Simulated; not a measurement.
Rows from a G0W0 calculation on Mg2Si (Fm-3m) (G0W0 on LDA, plane waves, PAW; PAW set soft_1; 4×4×4 mesh, 191 empty bands, screening to 120 eV, PAW set soft_1 files), in eV. Spin-orbit coupling is left out.

| row | k | band | start | Σx | Σc at the solution | Vxc |
| --- | --- | --- | --- | --- | --- | --- |
| A | (0.000, -0.500, -0.500) | c2 | 5.998 | -6.407 | -3.592 | -10.188 |
| B | (0.000, -0.500, -0.500) | v1 | 3.770 | -12.875 | 1.630 | -10.871 |
| C | (0.000, -0.500, -0.500) | c1 | 5.855 | -4.802 | -3.519 | -8.343 |
| D | Γ | v1 | 5.738 | -12.596 | 0.737 | -11.524 |
| E | Γ | c2 | 8.204 | -5.876 | -4.081 | -10.111 |
| F | Γ | c1 | 7.457 | -7.134 | -4.210 | -11.572 |

Q: Give the quasiparticle energies and the shift of each level.

The quasiparticle equation reads E = start + Σx + Σc(E) − Vxc.

| row | E (eV) | shift (eV) |
| --- | --- | --- |
| A | 6.186 | +0.189 |
| B | 3.397 | −0.373 |
| C | 5.877 | +0.022 |
| D | 5.404 | −0.334 |
| E | 8.359 | +0.155 |
| F | 7.685 | +0.228 |

Limits: not at the basis limit; mesh may overstate the screening; coarse k mesh.

The run (G0W0, LDA, Mg2Si, 3 atoms, k-mesh 4×4×4, cutoff 420 eV, 191 empty bands, screening cutoff 120 eV, contour deformation) took 12 s on 1 × NVIDIA H100 80GB HBM3 (shared by up to 6 runs) with 3 threads of AMD EPYC 7R13 (Zen 3), shared host.

[Runs of the session that timed out or met a known fault of the program may be left out.]

[Cells called generated may have been cut or substituted from an entry of the Crystallography Open Database or the Materials Project.]

[Hosts, paths, dates, database ids (printed as entryN), source tags and the programs' standing remarks are cut or masked in the printed files.]
